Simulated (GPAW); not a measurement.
# SnO (Romarchite): changed settings of a GW run in GPAW

What do changed inputs do to GW on SnO (Romarchite)?

Method: LDA and many-body steps on it, plane waves, in GPAW 26.7.0.

**1. Starting point**

Symmetry: P4/nmm, No. 129, tetragonal system. Conventional cell: a = 3.799 Å, b = 3.799 Å, c = 4.841 Å, α = 90.00°, β = 90.00°, γ = 90.00°. Sn has 4 O at 2.22 Å nearest. O has 4 Sn at 2.22 Å nearest. Farther neighbours and most contacts between anions are not listed.

As a file:

```cif
data_structure
_symmetry_space_group_name_H-M 'P4/nmm:1'
_symmetry_Int_Tables_number 129
_cell_length_a 3.7986
_cell_length_b 3.7986
_cell_length_c 4.8408
_cell_angle_alpha 90.000
_cell_angle_beta 90.000
_cell_angle_gamma 90.000
_cell_volume 69.85
loop_
_atom_site_label
_atom_site_type_symbol
_atom_site_symmetry_multiplicity
_atom_site_Wyckoff_symbol
_atom_site_fract_x
_atom_site_fract_y
_atom_site_fract_z
_atom_site_occupancy
Sn1 Sn 2 c 0.50000 0.00000 0.23690 1
O1 O 2 a 0.00000 0.00000 0.00000 1
```

The cell and positions come from the Crystallography Open Database and are kept as given unless a step says otherwise.

**2. Base**

This step: GPAW 26.7.0; G0W0 on LDA, plane waves, PAW.

Now the one-shot GW correction: screening in the RPA, then the self-energy of the levels asked for.

The input, run.py:

```python
import json
import numpy as np
from gpaw.mpi import world
from gpaw.response.g0w0 import G0W0

gw = G0W0('full.gpw',
    filename='gw',
    kpts=[0, 10],
    bands=(18, 22),
    ecut=65,
    nbands=83,
    integrate_gamma='WS',
    ppa=True)
gw.calculate()
res = {mode: {k: v for k, v in r.items() if k != 'sigma_eskwn'}
       for mode, r in gw.all_results.items()}

if world.rank == 0:
    with open('result.json', 'w') as f:
        json.dump(res, f, default=lambda x: x.tolist())
```

Started as:

```sh
> mpirun -n 4 gpaw python run.py
```

Numbers of over 12 decimals in the logs are rounded to 6 here.

The program printed:

```text
Using integrator: PointIntegrator
FrequencyGridDescriptor(from 0.000+0.000j to 0.000+27.211j eV, 2 points)
Nonperiodic BCs:  [False False False]
Using integrator: PointIntegrator
FrequencyGridDescriptor(from 0.000+0.000j to 0.000+27.211j eV, 2 points)
Nonperiodic BCs:  [False False False]
  ___  _ _ _
 |   || | | |
 | | || | | |
 |__ ||_____|
 |___|

BZ k-points: Symmetries present (total): 8

  [... matrices ...]
32 k-points: 4 x 4 x 2 Monkhorst-Pack grid + [1/8,1/8,1/4]
12 k-points in the irreducible part of the Brillouin zone
       k-points in crystal coordinates                weights
   0:     0.00000000    0.00000000    0.00000000          1/32
   1:     0.00000000    0.00000000    0.50000000          1/32
   2:     0.25000000    0.00000000    0.00000000          4/32
   3:     0.25000000    0.00000000    0.50000000          4/32
   4:     0.25000000    0.25000000    0.00000000          4/32
   5:     0.25000000    0.25000000    0.50000000          4/32
   6:     0.50000000    0.00000000    0.00000000          2/32
   7:     0.50000000    0.00000000    0.50000000          2/32
   8:     0.50000000    0.25000000    0.00000000          4/32
   9:     0.50000000    0.25000000    0.50000000          4/32
          ...
  11:     0.50000000    0.50000000    0.50000000          1/32

Distributing spins, k-points and bands (1 x 2 x 4) over 4 processes
Number of blocks: 1

Quasi particle states:
k-points (IBZ indices): [0, 10]
Band range: (18, 22)
  [... matrices ...]
Computational parameters:
Plane wave cut-off: 65 eV
Number of bands: 83
Coulomb cutoff: None
Broadening: 0.1 eV

fxc modes: GW
Kernel: RPA
Using Godby-Needs plasmon-pole approximation:
  Fitting energy: i*E0, E0 = 1.000 Hartree
Summing all q:

Calculating screened Coulomb potential
No Coulomb truncation
FrequencyGridDescriptor(from 0.000+0.000j to 0.000+27.211j eV, 2 points)
Removing empty qpoint cache files...

Calculating chi0 body with:
    Ground state adapter containing:
    Number of spins: 1
    Number of kpoints: 32
    Number of irreducible kpoints: 12
    Number of completely occupied states: 20
    Number of partially occupied states: 20
    Occupied states memory: 4.921875 M / cpu

    Linear response parametrization:
    q_c: [0.0, 0.0, 0.0]
    Number of frequency points: 2
    Planewave cutoff: 65.0
    Number of bands: 83
    Number of planewaves: 83
    Broadening (eta): 1e-06
    comm.size: 4
    kncomm.size: 4
    blockcomm.size: 1

    Memory estimate of potentially large arrays:
        chi0_wGG: 0.210236 M / cpu
Integrating chi0 body.

Symmetries of q_c:
    Direct symmetries (Uq -> q): 8
    Indirect symmetries (TUq -> q): 8
In total 16 allowed symmetries.

  [... matrices ...]
12 groups of equivalent kpoints. 62.5% reduction.

Integral kind: response function
Integrating chi0 head and wings.

Symmetries of q_c:
    Direct symmetries (Uq -> q): 8
    Indirect symmetries (TUq -> q): 8
In total 16 allowed symmetries.

  [... matrices ...]
12 groups of equivalent kpoints. 62.5% reduction.

Integral kind: response function wings

Calculating chi0 body with:
    Ground state adapter containing:
    Number of spins: 1
    Number of kpoints: 32
    Number of irreducible kpoints: 12
    Number of completely occupied states: 20
    Number of partially occupied states: 20
    Occupied states memory: 4.921875 M / cpu

    Linear response parametrization:
[... the further q-points ...]

Results:
f:      Occupation numbers
eps:     KS-eigenvalues [eV]
vxc:     KS vxc [eV]
exx:     Exact exchange [eV]
sigma:   Self-energies [eV]
dsigma:  Self-energy derivatives
Z:       Renormalization factors
qp:      QP-energies [eV]

k-point 0 (0): (0.000, 0.000, 0.000)                GW
band       f     eps     vxc     exx   sigma  dsigma       Z      qp
                                                                   GW
  18   1.000   3.244 -20.965 -25.860   5.241  -0.351   0.740   3.499
  19   1.000   6.426 -18.344 -18.856   1.365  -0.264   0.791   7.100
  20   0.000   8.505 -15.388 -10.458  -3.573  -0.229   0.814   9.609
  21   0.000  10.643 -13.523  -8.398  -3.844  -0.232   0.812  11.683

k-point 1 (10): (0.500, 0.500, 0.000)                GW
band       f     eps     vxc     exx   sigma  dsigma       Z      qp
                                                                   GW
  18   1.000   4.583 -15.619 -17.512   1.997  -0.265   0.790   4.665
  19   1.000   4.583 -15.619 -17.512   1.997  -0.265   0.790   4.665
  20   0.000   6.573 -11.698  -8.014  -3.016  -0.226   0.815   7.117
  21   0.000   6.573 -11.698  -8.014  -3.015  -0.226   0.815   7.119
```

Elapsed: 30 s, on 4 MPI ranks of Arm Neoverse V1, shared host; peak memory 1.2 GiB.

Numbers from this step:

```yaml
g0w0_gap_on_the_points_computed: 0.01700 eV
least_direct_g0w0_gap_on_the_computed_points: 2.452 eV
z_at_the_valence_top: 0.7910
z_at_the_conduction_bottom: 0.8155
starting_gap_on_the_mesh: 0.1472 eV
k_of_the_valence_top: 0, 0, 0
k_of_the_conduction_bottom: 0.5, 0.5, 0
```

The gap on the mesh goes from 0.15 eV to 0.02 eV, a correction of −0.13 eV.

**3. Treatment of q = 0**

run.py: that of step 2 with these lines changed.

```diff
@@ -11,3 +11,3 @@
     nbands=83,
-    integrate_gamma='WS',
+    integrate_gamma='reciprocal',
     ppa=True)
```

Started as:

```sh
> mpirun -n 4 gpaw python run.py
```

The program printed:

```text
Using integrator: PointIntegrator
FrequencyGridDescriptor(from 0.000+0.000j to 0.000+27.211j eV, 2 points)
Nonperiodic BCs:  [False False False]
Using integrator: PointIntegrator
FrequencyGridDescriptor(from 0.000+0.000j to 0.000+27.211j eV, 2 points)
Nonperiodic BCs:  [False False False]
  ___  _ _ _
 |   || | | |
 | | || | | |
 |__ ||_____|
 |___|

BZ k-points: Symmetries present (total): 8

  [... matrices ...]
32 k-points: 4 x 4 x 2 Monkhorst-Pack grid + [1/8,1/8,1/4]
12 k-points in the irreducible part of the Brillouin zone
       k-points in crystal coordinates                weights
   0:     0.00000000    0.00000000    0.00000000          1/32
   1:     0.00000000    0.00000000    0.50000000          1/32
   2:     0.25000000    0.00000000    0.00000000          4/32
[...]
9:     0.50000000    0.25000000    0.50000000          4/32
          ...
  11:     0.50000000    0.50000000    0.50000000          1/32

Distributing spins, k-points and bands (1 x 2 x 4) over 4 processes
Number of blocks: 1

Quasi particle states:
k-points (IBZ indices): [0, 10]
Band range: (18, 22)
  [... matrices ...]
Computational parameters:
Plane wave cut-off: 65 eV
Number of bands: 83
Coulomb cutoff: None
Broadening: 0.1 eV

fxc modes: GW
Kernel: RPA
Using Godby-Needs plasmon-pole approximation:
  Fitting energy: i*E0, E0 = 1.000 Hartree
Summing all q:

Calculating screened Coulomb potential
No Coulomb truncation
FrequencyGridDescriptor(from 0.000+0.000j to 0.000+27.211j eV, 2 points)
Removing empty qpoint cache files...

Calculating chi0 body with:
    Ground state adapter containing:
    Number of spins: 1
    Number of kpoints: 32
    Number of irreducible kpoints: 12
    Number of completely occupied states: 20
    Number of partially occupied states: 20
[...]
Number of frequency points: 2
    Planewave cutoff: 65.0
    Number of bands: 83
    Number of planewaves: 83
    Broadening (eta): 1e-06
    comm.size: 4
    kncomm.size: 4
    blockcomm.size: 1

    Memory estimate of potentially large arrays:
        chi0_wGG: 0.210236 M / cpu
Integrating chi0 body.

Symmetries of q_c:
    Direct symmetries (Uq -> q): 8
    Indirect symmetries (TUq -> q): 8
In total 16 allowed symmetries.

  [... matrices ...]
12 groups of equivalent kpoints. 62.5% reduction.

Integral kind: response function
Integrating chi0 head and wings.

Symmetries of q_c:
    Direct symmetries (Uq -> q): 8
    Indirect symmetries (TUq -> q): 8
In total 16 allowed symmetries.

  [... matrices ...]
12 groups of equivalent kpoints. 62.5% reduction.

Integral kind: response function wings

Calculating chi0 body with:
    Ground state adapter containing:
    Number of spins: 1
    Number of kpoints: 32
    Number of irreducible kpoints: 12
    Number of completely occupied states: 20
    Number of partially occupied states: 20
    Occupied states memory: 4.921875 M / cpu

    Linear response parametrization:
[... the further q-points ...]

Results:
f:      Occupation numbers
eps:     KS-eigenvalues [eV]
vxc:     KS vxc [eV]
exx:     Exact exchange [eV]
sigma:   Self-energies [eV]
dsigma:  Self-energy derivatives
Z:       Renormalization factors
qp:      QP-energies [eV]

k-point 0 (0): (0.000, 0.000, 0.000)                GW
band       f     eps     vxc     exx   sigma  dsigma       Z      qp
                                                                   GW
  18   1.000   3.244 -20.965 -25.860   5.127  -0.345   0.744   3.416
  19   1.000   6.426 -18.344 -18.856   1.349  -0.259   0.794   7.091
  20   0.000   8.505 -15.388 -10.458  -3.514  -0.224   0.817   9.661
[...]
k-point 1 (10): (0.500, 0.500, 0.000)                GW
band       f     eps     vxc     exx   sigma  dsigma       Z      qp
                                                                   GW
[...]
20   0.000   6.573 -11.698  -8.014  -2.959  -0.221   0.819   7.166
  21   0.000   6.573 -11.698  -8.014  -2.958  -0.221   0.819   7.168
```

Run time: 29 s. Hardware: 4 MPI ranks; peak memory 1.5 GiB; 1.9 min of CPU time.

Numbers from this step:

| Property | Result |
| --- | --- |
| G0W0 gap on the points computed | 0.07582 eV |
| least direct G0W0 gap on the computed points | 2.550 eV |
| Z at the valence top | 0.7944 |
| Z at the conduction bottom | 0.8188 |
| starting gap on the mesh | 0.1472 eV |
| k of the valence top | 0, 0, 0 |
| k of the conduction bottom | 0.5, 0.5, 0 |

Against G0W0 in GPAW (4×4×2 mesh, 83 bands, screening to 65 eV, Godby-Needs plasmon pole), the gap moves by +0.059 eV.

**4. Low response cutoff**

run.py: that of step 3 with these lines changed.

```diff
@@ -9,5 +9,5 @@
     bands=(18, 22),
-    ecut=65,
+    ecut=20,
     nbands=83,
-    integrate_gamma='reciprocal',
+    integrate_gamma='WS',
     ppa=True)
```

Started as:

```sh
> mpirun -n 4 gpaw python run.py
```

The program printed:

```text
Using integrator: PointIntegrator
FrequencyGridDescriptor(from 0.000+0.000j to 0.000+27.211j eV, 2 points)
Nonperiodic BCs:  [False False False]
Using integrator: PointIntegrator
FrequencyGridDescriptor(from 0.000+0.000j to 0.000+27.211j eV, 2 points)
Nonperiodic BCs:  [False False False]
  ___  _ _ _
 |   || | | |
 | | || | | |
 |__ ||_____|
 |___|

BZ k-points: Symmetries present (total): 8

  [... matrices ...]
32 k-points: 4 x 4 x 2 Monkhorst-Pack grid + [1/8,1/8,1/4]
12 k-points in the irreducible part of the Brillouin zone
       k-points in crystal coordinates                weights
   0:     0.00000000    0.00000000    0.00000000          1/32
   1:     0.00000000    0.00000000    0.50000000          1/32
   2:     0.25000000    0.00000000    0.00000000          4/32
[...]
9:     0.50000000    0.25000000    0.50000000          4/32
          ...
  11:     0.50000000    0.50000000    0.50000000          1/32

Distributing spins, k-points and bands (1 x 2 x 4) over 4 processes
Number of blocks: 1

Quasi particle states:
k-points (IBZ indices): [0, 10]
Band range: (18, 22)
  [... matrices ...]
Computational parameters:
Plane wave cut-off: 20 eV
Number of bands: 83
Coulomb cutoff: None
Broadening: 0.1 eV

fxc modes: GW
Kernel: RPA
Using Godby-Needs plasmon-pole approximation:
  Fitting energy: i*E0, E0 = 1.000 Hartree
Summing all q:

Calculating screened Coulomb potential
No Coulomb truncation
FrequencyGridDescriptor(from 0.000+0.000j to 0.000+27.211j eV, 2 points)
Removing empty qpoint cache files...

Calculating chi0 body with:
    Ground state adapter containing:
    Number of spins: 1
    Number of kpoints: 32
    Number of irreducible kpoints: 12
    Number of completely occupied states: 20
    Number of partially occupied states: 20
[...]
Number of frequency points: 2
    Planewave cutoff: 20.0
    Number of bands: 83
    Number of planewaves: 15
    Broadening (eta): 1e-06
    comm.size: 4
    kncomm.size: 4
    blockcomm.size: 1

    Memory estimate of potentially large arrays:
        chi0_wGG: 0.00686646 M / cpu
Integrating chi0 body.

Symmetries of q_c:
    Direct symmetries (Uq -> q): 8
    Indirect symmetries (TUq -> q): 8
In total 16 allowed symmetries.

  [... matrices ...]
12 groups of equivalent kpoints. 62.5% reduction.

Integral kind: response function
Integrating chi0 head and wings.

Symmetries of q_c:
    Direct symmetries (Uq -> q): 8
    Indirect symmetries (TUq -> q): 8
In total 16 allowed symmetries.

  [... matrices ...]
12 groups of equivalent kpoints. 62.5% reduction.

Integral kind: response function wings

Calculating chi0 body with:
    Ground state adapter containing:
    Number of spins: 1
    Number of kpoints: 32
    Number of irreducible kpoints: 12
    Number of completely occupied states: 20
    Number of partially occupied states: 20
    Occupied states memory: 4.921875 M / cpu

    Linear response parametrization:
[... the further q-points ...]

Results:
f:      Occupation numbers
eps:     KS-eigenvalues [eV]
vxc:     KS vxc [eV]
exx:     Exact exchange [eV]
sigma:   Self-energies [eV]
dsigma:  Self-energy derivatives
Z:       Renormalization factors
qp:      QP-energies [eV]

k-point 0 (0): (0.000, 0.000, 0.000)                GW
band       f     eps     vxc     exx   sigma  dsigma       Z      qp
                                                                   GW
  18   1.000   3.244 -20.965 -25.860   4.544  -0.277   0.783   2.969
  19   1.000   6.426 -18.344 -18.856   1.283  -0.230   0.813   7.053
  20   0.000   8.505 -15.388 -10.458  -3.512  -0.217   0.822   9.671
[...]
k-point 1 (10): (0.500, 0.500, 0.000)                GW
band       f     eps     vxc     exx   sigma  dsigma       Z      qp
                                                                   GW
[...]
20   0.000   6.573 -11.698  -8.014  -2.964  -0.219   0.820   7.163
  21   0.000   6.573 -11.698  -8.014  -2.964  -0.219   0.820   7.164
```

Wall time 28 s (4 MPI ranks); peak memory 1.2 GiB; 1.9 min of CPU time.

This step gave:

```
G0W0 gap on the points computed              : 0.1107 eV
least direct G0W0 gap on the computed points : 2.352 eV
Z at the valence top                         : 0.8128
Z at the conduction bottom                   : 0.8204
starting gap on the mesh                     : 0.1472 eV
k of the valence top                         : 0, 0, 0
k of the conduction bottom                   : 0.5, 0.5, 0
```

**5. Fewer bands**

run.py: that of step 4 with these lines changed.

```diff
@@ -9,4 +9,4 @@
     bands=(18, 22),
-    ecut=20,
-    nbands=83,
+    ecut=65,
+    nbands=40,
     integrate_gamma='WS',
```

Started as:

```sh
> mpirun -n 4 gpaw python run.py
```

The program printed:

```text
Using integrator: PointIntegrator
FrequencyGridDescriptor(from 0.000+0.000j to 0.000+27.211j eV, 2 points)
Nonperiodic BCs:  [False False False]
Using integrator: PointIntegrator
FrequencyGridDescriptor(from 0.000+0.000j to 0.000+27.211j eV, 2 points)
Nonperiodic BCs:  [False False False]
  ___  _ _ _
 |   || | | |
 | | || | | |
 |__ ||_____|
 |___|

BZ k-points: Symmetries present (total): 8

  [... matrices ...]
32 k-points: 4 x 4 x 2 Monkhorst-Pack grid + [1/8,1/8,1/4]
12 k-points in the irreducible part of the Brillouin zone
       k-points in crystal coordinates                weights
   0:     0.00000000    0.00000000    0.00000000          1/32
   1:     0.00000000    0.00000000    0.50000000          1/32
   2:     0.25000000    0.00000000    0.00000000          4/32
[...]
9:     0.50000000    0.25000000    0.50000000          4/32
          ...
  11:     0.50000000    0.50000000    0.50000000          1/32

Distributing spins, k-points and bands (1 x 2 x 4) over 4 processes
Number of blocks: 1

Quasi particle states:
k-points (IBZ indices): [0, 10]
Band range: (18, 22)
  [... matrices ...]
Computational parameters:
Plane wave cut-off: 65 eV
Number of bands: 40
Coulomb cutoff: None
Broadening: 0.1 eV

fxc modes: GW
Kernel: RPA
Using Godby-Needs plasmon-pole approximation:
  Fitting energy: i*E0, E0 = 1.000 Hartree
Summing all q:

Calculating screened Coulomb potential
No Coulomb truncation
FrequencyGridDescriptor(from 0.000+0.000j to 0.000+27.211j eV, 2 points)
Removing empty qpoint cache files...

Calculating chi0 body with:
    Ground state adapter containing:
    Number of spins: 1
    Number of kpoints: 32
    Number of irreducible kpoints: 12
    Number of completely occupied states: 20
    Number of partially occupied states: 20
[...]
Number of frequency points: 2
    Planewave cutoff: 65.0
    Number of bands: 40
    Number of planewaves: 83
    Broadening (eta): 1e-06
    comm.size: 4
    kncomm.size: 4
    blockcomm.size: 1

    Memory estimate of potentially large arrays:
        chi0_wGG: 0.210236 M / cpu
Integrating chi0 body.

Symmetries of q_c:
    Direct symmetries (Uq -> q): 8
    Indirect symmetries (TUq -> q): 8
In total 16 allowed symmetries.

  [... matrices ...]
12 groups of equivalent kpoints. 62.5% reduction.

Integral kind: response function
Integrating chi0 head and wings.

Symmetries of q_c:
    Direct symmetries (Uq -> q): 8
    Indirect symmetries (TUq -> q): 8
In total 16 allowed symmetries.

  [... matrices ...]
12 groups of equivalent kpoints. 62.5% reduction.

Integral kind: response function wings

Calculating chi0 body with:
    Ground state adapter containing:
    Number of spins: 1
    Number of kpoints: 32
    Number of irreducible kpoints: 12
    Number of completely occupied states: 20
    Number of partially occupied states: 20
    Occupied states memory: 4.921875 M / cpu

    Linear response parametrization:
[... the further q-points ...]

Results:
f:      Occupation numbers
eps:     KS-eigenvalues [eV]
vxc:     KS vxc [eV]
exx:     Exact exchange [eV]
sigma:   Self-energies [eV]
dsigma:  Self-energy derivatives
Z:       Renormalization factors
qp:      QP-energies [eV]

k-point 0 (0): (0.000, 0.000, 0.000)                GW
band       f     eps     vxc     exx   sigma  dsigma       Z      qp
                                                                   GW
  18   1.000   3.244 -20.965 -25.860   5.539  -0.365   0.732   3.716
  19   1.000   6.426 -18.344 -18.856   1.871  -0.270   0.788   7.496
  20   0.000   8.505 -15.388 -10.458  -2.890  -0.227   0.815  10.167
[...]
k-point 1 (10): (0.500, 0.500, 0.000)                GW
band       f     eps     vxc     exx   sigma  dsigma       Z      qp
                                                                   GW
[...]
20   0.000   6.573 -11.698  -8.014  -2.486  -0.228   0.814   7.549
  21   0.000   6.573 -11.698  -8.014  -2.486  -0.228   0.814   7.549
```

Run time: 15 s. Hardware: 4 MPI ranks; peak memory 1.3 GiB; 60 s of CPU time.

Numbers from this step:

```yaml
g0w0_gap_on_the_points_computed: 0.05227 eV
least_direct_g0w0_gap_on_the_computed_points: 2.488 eV
z_at_the_valence_top: 0.7877
z_at_the_conduction_bottom: 0.8144
starting_gap_on_the_mesh: 0.1472 eV
k_of_the_valence_top: 0, 0, 0
k_of_the_conduction_bottom: 0.5, 0.5, 0
```

(Part 1 of 2 ends here.)

[Paths, hosts, dates, memory and timing lines, banners, echoed tables and standing remarks are left out of the program output.]

[Logs are printed without paths, hosts, clocks, repeated set-up lines and the standing remarks that a program may print on its own settings, such as how far it seeks lower states.]

[Runs of the session that timed out or met a known fault of the program may be left out.]

[Hosts, paths, dates, database ids (printed as entryN), source tags and the programs' standing remarks are cut or masked in the printed files.]
